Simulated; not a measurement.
An input for the program (Si3N4 (I-43d)):

```yaml
crystal:
  lattice:
    - [-3.23735, 3.23735, 3.23735]
    - [3.23735, -3.23735, 3.23735]
    - [3.23735, 3.23735, -3.23735]
  atoms:
    - { symbol: Si, position: [0.25, 0.125, 0.875] }
    - { symbol: Si, position: [0.875, 0.25, 0.125] }
    - { symbol: Si, position: [0.75, 0.375, 0.625] }
    - { symbol: Si, position: [0.625, 0.75, 0.375] }
    - { symbol: Si, position: [0.125, 0.875, 0.25] }
    - { symbol: Si, position: [0.375, 0.625, 0.75] }
    - { symbol: "N", position: [0.5628, 0.5628, 0.5628] }
    - { symbol: "N", position: [0.4372, 0.5, 0.0] }
    - { symbol: "N", position: [0.5, 0.0, 0.9372] }
    - { symbol: "N", position: [0.0, 0.4372, 0.5] }
    - { symbol: "N", position: [0.9372, 0.5, 0.0] }
    - { symbol: "N", position: [0.0628, 0.0628, 0.0628] }
    - { symbol: "N", position: [0.0, 0.9372, 0.5] }
    - { symbol: "N", position: [0.5, 0.0, 0.4372] }
kpoints:
  mp_grid: { grid: [4, 4, 4] }
hamiltonian:
  xc: lda
  pseudopotentials: { kind: paw, source: dft }
scf:
  occupations: { method: fixed }
gw:
  n_empty_bands: 289
  ecut_chi: 96
  qp_bands: [v4, c4]
  qp_kpoints: band_edges
  screening: { model: contour_deformation }
```

```sh
dft run input.yaml --threads 3 --pin off --max-ram 92160MiB --backend cuda --events-out ev --progress --plain --runs-dir out --devices 1 --max-vram 13GiB
```

Question: Estimate wall time and host memory on 1 × NVIDIA H100 80GB HBM3 (shared by 6 runs) with 3 threads of AMD EPYC 7R13 (Zen 3), shared host.

It took 23 s; on shared hardware allow 11 s to 45 s. Peak host memory was 1.8 GiB. The sizes that set the cost: 7935 plane waves a state, 8 irreducible k points, 321 bands summed, 321 plane waves in the screening and 8 SCF cycles.

The screening grows as filled bands × empty bands × pairs of k points, times the square of the screening basis for the matrix.

[Paths, hosts, dates, memory and timing lines, banners, echoed tables and standing remarks are left out of the program output.]

[Logs are printed without paths, hosts, clocks, repeated set-up lines and the standing remarks that a program may print on its own settings, such as how far it seeks lower states.]

[Runs of the session that timed out or met a known fault of the program may be left out.]

[Cells called generated may have been cut or substituted from an entry of the Crystallography Open Database or the Materials Project.]

[Hosts, paths, dates, database ids (printed as entryN), source tags and the programs' standing remarks are cut or masked in the printed files.]
